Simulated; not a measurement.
**A convergence test on MgSiP2 (I-42d): wavefunction cutoff**

Aim: see how gap, energy and time of MgSiP2 (I-42d) follow the wavefunction cutoff.

Program: an electronic-structure code. Level of theory: DFT, LDA, plane waves, PAW; PAW set soft_1. Results are calculated unless marked as measured.

### Step 1. The starting structure

The structure is tetragonal, space group I-42d (No. 122). The conventional cell has a = 5.721 Å, b = 5.721 Å, c = 10.095 Å, α = 90.00°, β = 90.00°, γ = 90.00°. Nearest to Mg lie 4 P at 2.54 Å. Nearest to Si lie 4 P at 2.25 Å. Nearest to P lie 2 Si at 2.25 Å and 2 Mg at 2.54 Å. Farther neighbours are not listed.

Geometry: measured cell, ions relaxed with LDA. The runs that relaxed it are not among those shown.

### Step 2. Wavefunction cutoff: 190 eV

File input.yaml:

```yaml
crystal:
  lattice:
    - [-2.8605, 2.8605, 5.0475]
    - [2.8605, -2.8605, 5.0475]
    - [2.8605, 2.8605, -5.0475]
  atoms:
    - { symbol: Mg, position: [0.5, 0.5, 0.0] }
    - { symbol: Mg, position: [0.25, 0.75, 0.5] }
    - { symbol: Si, position: [0.0, 0.0, 0.0] }
    - { symbol: Si, position: [0.75, 0.25, 0.5] }
    - { symbol: P, position: [0.375, 0.3328759064, 0.4578759064] }
    - { symbol: P, position: [0.6671240936, 0.125, 1.0421240936] }
    - { symbol: P, position: [0.875, 0.9171240936, 0.5421240936] }
    - { symbol: P, position: [0.0828759064, 0.625, -0.0421240936] }
kpoints:
  mp_grid: { grid: [6, 6, 6] }
  band_path:
    path:
      - [0.0, 0.0, 0.0]
      - [0.0, 0.0, 0.5]
      - [0.25, 0.25, 0.25]
      - [0.0, 0.5, 0.0]
      - [0.5, 0.5, -0.5]
      - [0.33029181, 0.66970819, -0.33029181]
      - [-0.33029181, 0.33029181, 0.33029181]
      - [-0.16058362, 0.16058362, 0.5]
    npoints: 1
hamiltonian:
  xc: lda
  pseudopotentials: { kind: paw, paw: { folder: soft_1 }, xc_functional: pbe }
scf:
  occupations: { method: fermi_dirac, width: 0.02 }
  n_extra_bands: 6
  max_iter: 80
output:
  eigenvalues: true
  write_density: true
  write_potential: true
  elf: true
  volumetric_format: npy
basis:
  ecutwfc: 190.0
```

Launch:

```
> dft run input.yaml --threads 3 --pin off --max-ram 92160MiB --backend cuda --events-out ev --progress --plain --runs-dir out --devices 1 --max-vram 13GiB
```

Numbers of over 12 decimals in the logs are rounded to 6 here.

Log:

```text
Warning: basis.ecutwfc = 190 eV is below the records' recommended 420 eV, and the density's cutoff is lower with it unless basis.ecutrho_ratio is high enough to keep the records' density cutoff: compare with a run at a higher cutoff
scf.n_extra_bands = 6 over 24 filled bands (N_el = 48.0): the run solves 30 bands
GPUs: using 1 of 1 available (devices: 1).
Engine: dft, x86_64-unknown-linux-gnu
Pseudopotentials: kind: paw
Pseudopotential: Mg, paw, valence charge 10, recommended cutoff 420 eV (normal), soft_1/Mg.paw
Pseudopotential: Si, paw, valence charge 4, recommended cutoff 420 eV (normal), soft_1/Si.paw
Pseudopotential: P, paw, valence charge 5, recommended cutoff 420 eV (normal), soft_1/P.paw
Functional definition: SPW92
  exchange = slater_x
  correlation = pw_c
device memory: the entry about to start is reckoned to put 1.1 GiB on a device that reports 47.4 GiB free (of which the cap on the GPU budget leaves the run 13.0 GiB)
GPU FFT provider: cuFFT
GPU libraries: cuBLAS 13.8.2, cuFFT 12.4.0, cuSOLVER 12.3.4
Crystal: 8 atoms, lattice volume = 165.204 Å³
Basis set: ecut = 190 eV, 1023 PW (Γ)
Bands: 30, of which v1, the nominal top of the filled ones, is band 24 counted from 1 (23 counted from 0)
Symmetry: 8 space group operations
Space group: I-42d (ITA 122), of the structure as read, at distance tolerance 5.5e-5 Å
k-points: 30 of 216 (time reversal used)
Non-local potential: Mg, projectors of the file, l = 0: 3, l = 1: 2, l = 2: 1
Non-local potential: Si, projectors of the file, l = 0: 2, l = 1: 2, l = 2: 1
Non-local potential: P, projectors of the file, l = 0: 2, l = 1: 2, l = 2: 1
PAW form: soft (Blöchl's): semilocal exchange-correlation on the pseudo side does not see the compensation charge
PAW frozen core: Mg, regenerated for the run's functional, and the local potential with it (the file was generated under x = pbe(κ = 0.804, μ = 0.219515), c = pbe(β = 0.066725))
PAW frozen core: Si, regenerated for the run's functional, and the local potential with it (the file was generated under x = pbe(κ = 0.804, μ = 0.219515), c = pbe(β = 0.066725))
PAW frozen core: P, regenerated for the run's functional, and the local potential with it (the file was generated under x = pbe(κ = 0.804, μ = 0.219515), c = pbe(β = 0.066725))
PAW one-centre angular grid: Mg, 110 points (default); XC on 64 Gauss nodes
PAW one-centre angular grid: Si, 110 points (default); XC on 64 Gauss nodes
PAW one-centre angular grid: P, 110 points (default); XC on 64 Gauss nodes
Initial density: superposition of atomic densities (chi_scale 0.1, normalization cell, long waves kept (reshape's long-wave potential 0.02 eV rms))
Initial wavefunctions: pseudopotential atomic-orbital guess
GPU buffer pool allocated for 27000 grid points (all kernels)
GPU transforms: local potential and band sums: pruned to the plane-wave sphere, on 30×30×30
Functional: x = slater, c = lda
SCF iter   1: F=—  HF=-7920.234630 eV  |F-HF|=—  |Δ(HF+E_count)|=         —  Δρ=4.39e-2  dr2=3.41e0  ethr=3.10e-3  ⟨swp⟩=7.8  Hψ=4479  notcnv=0
preconditioner: auto → Resta (q_TF=auto, 2.220 Å⁻¹)  ε∞=4.9  [insulator: Δε(μ)=1.707 eV  Ē_g=8.296 eV  σ=0.020 eV  W_gap=1.00  n_scr=34 (ndim 8)  ℏωp=16.3 eV  f_vac=0.000  D(μ)=0.00/eV (n_scr^D=0)  ε∞_Penn≈4.9]
SCF iter   2: F=—  HF=-7919.390483 eV  |F-HF|=—  |Δ(HF+E_count)|=   8.44e-1  Δρ=2.35e-2  dr2=8.79e-1  ethr=3.10e-3  ⟨swp⟩=2.5  Hψ=1774  notcnv=0  defer=60
SCF iter   3: F=—  HF=-7919.151995 eV  |F-HF|=—  |Δ(HF+E_count)|=   2.38e-1  Δρ=3.69e-3  dr2=3.07e-2  ethr=1.83e-3  ⟨swp⟩=2.4  Hψ=1287  notcnv=0  defer=60
SCF iter   4: F=—  HF=-7919.147528 eV  |F-HF|=—  |Δ(HF+E_count)|=   4.47e-3  Δρ=8.85e-4  dr2=1.32e-3  ethr=6.40e-5  ⟨swp⟩=2.7  Hψ=1705  notcnv=0  defer=60
SCF iter   5: F=—  HF=-7919.147854 eV  |F-HF|=—  |Δ(HF+E_count)|=   3.26e-4  Δρ=8.41e-5  dr2=1.52e-5  ethr=2.76e-6  ⟨swp⟩=1.8  Hψ=1051  notcnv=0  defer=60
SCF iter   6: F=—  HF=-7919.147863 eV  |F-HF|=—  |Δ(HF+E_count)|=   8.53e-6  Δρ=1.69e-5  dr2=5.00e-7  ethr=3.17e-8  ⟨swp⟩=2.1  Hψ=1259  notcnv=0  defer=60
SCF iter   7: F=-7919.147863 eV  HF=-7919.147863 eV  |F-HF|=4.46e-9  |Δ(HF+E_count)|=   3.22e-7  Δρ=2.75e-6  dr2=1.92e-8  ethr=2.08e-10  ⟨swp⟩=10.6  Hψ=3272  notcnv=0
SCF 1 converged in 7 iterations: F = -7919.147863 eV  dr2 = 1.92e-8
[...]
device memory: the entry about to start is reckoned to put 1.1 GiB on a device that reports 50.1 GiB free (of which the cap on the GPU budget leaves the run 13.0 GiB)
NSCF: frozen V_eff on 8 k-points
SCF converged after 7 iterations
Free energy (F): -7919.147863 eV
Harris-Foulkes:  -7919.147863 eV  (|F-HF|=4.46e-9)
Internal energy: -7919.147863 eV  (E = F + TS)
E sigma→0 (E₀):  -7919.147863 eV
Fermi energy:    5.806410 eV
--- Per-component energies (eV) ---
  E_band       = -715.450919
  E_kinetic    = 518.983504
  E_local      = -4077.147952  (includes V_loc(G=0)·N_el)
  E_nonlocal   = 565.229262
  E_hartree    = 1420.238980
  E_xc         = -457.093536
  E_vxc        = -414.498847  (∫ρ·V_xc dr)
  E_paw        = -3655.341967  (= ΣΔE_a)
  E_vpaw       = -148.492101  (= ΣTr[D̂ρ^β])
  E_aug_tail   = -0.002084  (compensation charges beyond the density's cutoff)
  E_ewald      = -2234.953096
  E_core_change = 0.939027  (= ΣΔE_core)
  E_smearing   = -0.000000  (= −TS)
  E_closure    = 0.000000  (closes the sum)
  Σ components = -7919.147863   (vs F -7919.147863, Δ=0.00e0)
--- Band table (eV; the first three rows and the last of 30) ---
  k-point 0: bands = [... 20 lower, 3.4331, 4.8727, 4.8727, 5.1973, 6.4155, 7.4428, 8.1751, 9.0346, ... 2 higher]
  k-point 1: bands = [... 20 lower, 3.5401, 4.1021, 4.7523, 4.7848, 6.8844, 8.3684, 8.4398, 9.0260, ... 2 higher]
  k-point 2: bands = [... 20 lower, 3.8472, 3.9651, 4.5025, 4.6538, 7.5295, 8.0801, 8.7816, 9.0130, ... 2 higher]
  k-point 29: bands = [... 20 lower, 3.3060, 3.3060, 4.5852, 4.5852, 7.1028, 7.1028, 7.1097, 7.1097, ... 2 higher]
```

The job ended after 9.8 s (1 × NVIDIA H100 80GB HBM3 (shared by 6 runs) with 3 threads of AMD EPYC 7R13 (Zen 3), shared host; peak memory 0.88 GiB; 3.5 s of CPU time).

This step gave:

```
gap                  : 1.218 eV
valence top at       : Γ
conduction bottom at : Γ
least direct gap     : 1.218 eV
```

The gap is direct, at Γ.

### Step 3. Wavefunction cutoff: 290 eV

Changes to input.yaml since step 2:

```diff
@@ -31,3 +31,3 @@
 scf:
-  occupations: { method: fermi_dirac, width: 0.02 }
+  occupations: { method: fixed }
   n_extra_bands: 6
@@ -36,7 +36,3 @@
   eigenvalues: true
-  write_density: true
-  write_potential: true
-  elf: true
-  volumetric_format: npy
 basis:
-  ecutwfc: 190.0
+  ecutwfc: 290.0
```

Log:

```text
[...]
GPUs: using 1 of 1 available (devices: 1).
[...]
GPU FFT provider: cuFFT
GPU libraries: cuBLAS 13.8.2, cuFFT 12.4.0, cuSOLVER 12.3.4
Crystal: 8 atoms, lattice volume = 165.204 Å³
Basis set: ecut = 290 eV, 1815 PW (Γ)
Bands: 30, of which v1, the nominal top of the filled ones, is band 24 counted from 1 (23 counted from 0)
Symmetry: 8 space group operations
[...]
--- Band table (eV; the first three rows and the last of 30) ---
  k-point 0: bands = [... 20 lower, 3.4554, 4.9012, 4.9012, 5.2245, 6.3837, 7.4395, 8.0132, 9.0046, ... 2 higher]
  k-point 1: bands = [... 20 lower, 3.5507, 4.1083, 4.7740, 4.8127, 6.8521, 8.3537, 8.3814, 8.9854, ... 2 higher]
  k-point 2: bands = [... 20 lower, 3.8600, 3.9808, 4.5231, 4.6812, 7.5042, 8.0454, 8.7282, 8.9796, ... 2 higher]
  k-point 29: bands = [... 20 lower, 3.3165, 3.3165, 4.6168, 4.6168, 7.0553, 7.0553, 7.0961, 7.0961, ... 2 higher]
[key lines of the parts left out:]
SCF converged after 8 iterations
Free energy (F): -7927.518413 eV
Fermi energy:    5.224506 eV
```

Wall time 13 s (1 × NVIDIA H100 80GB HBM3 (shared by 6 runs) with 3 threads); peak memory 0.84 GiB; 4.4 s of CPU time.

This step gave:

```yaml
gap: 1.159 eV
valence_top_at: Γ
conduction_bottom_at: Γ
least_direct_gap: 1.159 eV
```

The gap is 1.159 eV, −0.059 eV from the run before at this level.

### Step 4. Wavefunction cutoff: 420 eV (the default)

input.yaml, the sections that differ from step 3:

```yaml
kpoints:
  mp_grid: { grid: [6, 6, 6] }
  band_path:
    path:
      - [[0.0, 0.0, 0.0], [0.0, 0.0, 0.5], [0.25, 0.25, 0.25], [0.0, 0.5, 0.0], [0.0, 0.0, 0.0], [0.5, 0.5, -0.5], [0.33029181, 0.66970819, -0.33029181]]
      - [[-0.33029181, 0.33029181, 0.33029181], [0.0, 0.0, 0.0]]
      - [[0.0, 0.0, 0.5], [-0.16058362, 0.16058362, 0.5]]
      - [[0.5, 0.5, -0.16058362], [0.5, 0.5, -0.5]]
    npoints: 10
scf:
  occupations: { method: fermi_dirac, width: 0.02 }
  n_extra_bands: 6
output:
  eigenvalues: true
  write_density: true
  write_potential: true
  elf: true
  volumetric_format: npy
# crystal, hamiltonian: as in step 3
# basis: removed
```

Log:

```text
[...]
GPUs: using 1 of 1 available (devices: 1).
[...]
GPU FFT provider: cuFFT
GPU libraries: cuBLAS 13.8.2, cuFFT 12.4.0, cuSOLVER 12.3.4
Crystal: 8 atoms, lattice volume = 165.204 Å³
Basis set: ecut = 420 eV, 3249 PW (Γ)
Bands: 30, of which v1, the nominal top of the filled ones, is band 24 counted from 1 (23 counted from 0)
Symmetry: 8 space group operations
[...]
--- Band table (eV; the first three rows and the last of 30) ---
  k-point 0: bands = [... 20 lower, 3.4560, 4.9023, 4.9023, 5.2255, 6.3787, 7.4326, 7.9917, 8.9970, ... 2 higher]
  k-point 1: bands = [... 20 lower, 3.5505, 4.1073, 4.7744, 4.8138, 6.8471, 8.3482, 8.3722, 8.9787, ... 2 higher]
  k-point 2: bands = [... 20 lower, 3.8601, 3.9809, 4.5237, 4.6822, 7.4994, 8.0402, 8.7194, 8.9735, ... 2 higher]
  k-point 29: bands = [... 20 lower, 3.3164, 3.3164, 4.6180, 4.6180, 7.0495, 7.0495, 7.0930, 7.0930, ... 2 higher]
[key lines of the parts left out:]
SCF converged after 8 iterations
Free energy (F): -7927.767860 eV
Fermi energy:    5.802101 eV
```

Elapsed: 15 s, on 1 × NVIDIA H100 80GB HBM3 (shared by 6 runs) with 3 threads; peak memory 0.9 GiB; 10 s of CPU time.

Numbers from this step:

```
gap                  : 1.153 eV
valence top at       : Γ
conduction bottom at : Γ
least direct gap     : 1.153 eV
```

The gap is 1.153 eV, −0.006 eV from the run before at this level.

### Step 5. Wavefunction cutoff: 630 eV

input.yaml, the sections that differ from step 4:

```yaml
kpoints:
  mp_grid: { grid: [6, 6, 6] }
  band_path:
    path:
      - [0.0, 0.0, 0.0]
      - [0.0, 0.0, 0.5]
      - [0.25, 0.25, 0.25]
      - [0.0, 0.5, 0.0]
      - [0.5, 0.5, -0.5]
      - [0.33029181, 0.66970819, -0.33029181]
      - [-0.33029181, 0.33029181, 0.33029181]
      - [-0.16058362, 0.16058362, 0.5]
    npoints: 1
scf:
  occupations: { method: fixed }
  n_extra_bands: 6
  max_iter: 80
output:
  eigenvalues: true
basis:
  ecutwfc: 630.0
# crystal, hamiltonian: as in step 4
```

Log:

```text
[...]
GPUs: using 1 of 1 available (devices: 1).
[...]
GPU FFT provider: cuFFT
GPU libraries: cuBLAS 13.8.2, cuFFT 12.4.0, cuSOLVER 12.3.4
Crystal: 8 atoms, lattice volume = 165.204 Å³
Basis set: ecut = 630 eV, 5929 PW (Γ)
Bands: 30, of which v1, the nominal top of the filled ones, is band 24 counted from 1 (23 counted from 0)
Symmetry: 8 space group operations
[...]
--- Band table (eV; the first three rows and the last of 30) ---
  k-point 0: bands = [... 20 lower, 3.4559, 4.9021, 4.9021, 5.2253, 6.3785, 7.4324, 7.9914, 8.9968, ... 2 higher]
  k-point 1: bands = [... 20 lower, 3.5504, 4.1072, 4.7742, 4.8136, 6.8469, 8.3479, 8.3719, 8.9785, ... 2 higher]
  k-point 2: bands = [... 20 lower, 3.8600, 3.9807, 4.5236, 4.6821, 7.4991, 8.0399, 8.7190, 8.9733, ... 2 higher]
  k-point 29: bands = [... 20 lower, 3.3163, 3.3163, 4.6179, 4.6179, 7.0493, 7.0493, 7.0928, 7.0928, ... 2 higher]
[key lines of the parts left out:]
SCF converged after 8 iterations
Free energy (F): -7927.772458 eV
Fermi energy:    5.225267 eV
```

The job ended after 11 s (1 × NVIDIA H100 80GB HBM3 (shared by 6 runs) with 3 threads; peak memory 0.87 GiB).

This step gave:

- gap: 1.153 eV
- valence top at: Γ
- conduction bottom at: Γ
- least direct gap: 1.153 eV

The gap is 1.153 eV, as in the run before at this level.

### Step 6. The series

Differences are against the last row; a negative gap means that bands overlap, and a run with a band path holds that path's time. Times are wall times on 1 × NVIDIA H100 80GB HBM3 (shared by 6 runs) with 3 threads of AMD EPYC 7R13 (Zen 3), shared host, good to a factor of about two.

```csv
wavefunction cutoff,gap (eV),direct gap (eV),gap error (eV),energy error (meV/atom),irreducible k,time
190 eV,1.218,1.218,+0.065,+1078.1,30,9.8 s
290 eV,1.159,1.159,+0.006,+31.8,30,13 s
420 eV,1.153,1.153,+0.000,+0.6,30,15 s
630 eV,1.153,1.153,+0.000,+0.0,30,11 s
```

### Step 7. What came out

```yaml
190_ev: 1.218 eV
290_ev: 1.159 eV
420_ev: 1.153 eV
630_ev: 1.153 eV
```

What this shows: The gap holds to 0.02 eV from 290 eV on. At 190 eV the gap is off by +0.065 eV and the energy by +1078 meV/atom.

[Paths, hosts, dates, memory and timing lines, banners, echoed tables and standing remarks are left out of the program output.]

[Logs are printed without paths, hosts, clocks, repeated set-up lines and the standing remarks that a program may print on its own settings, such as how far it seeks lower states.]

[Runs of the session that timed out or met a known fault of the program may be left out.]

[Cells called generated may have been cut or substituted from an entry of the Crystallography Open Database or the Materials Project.]

[Hosts, paths, dates, database ids (printed as entryN), source tags and the programs' standing remarks are cut or masked in the printed files.]
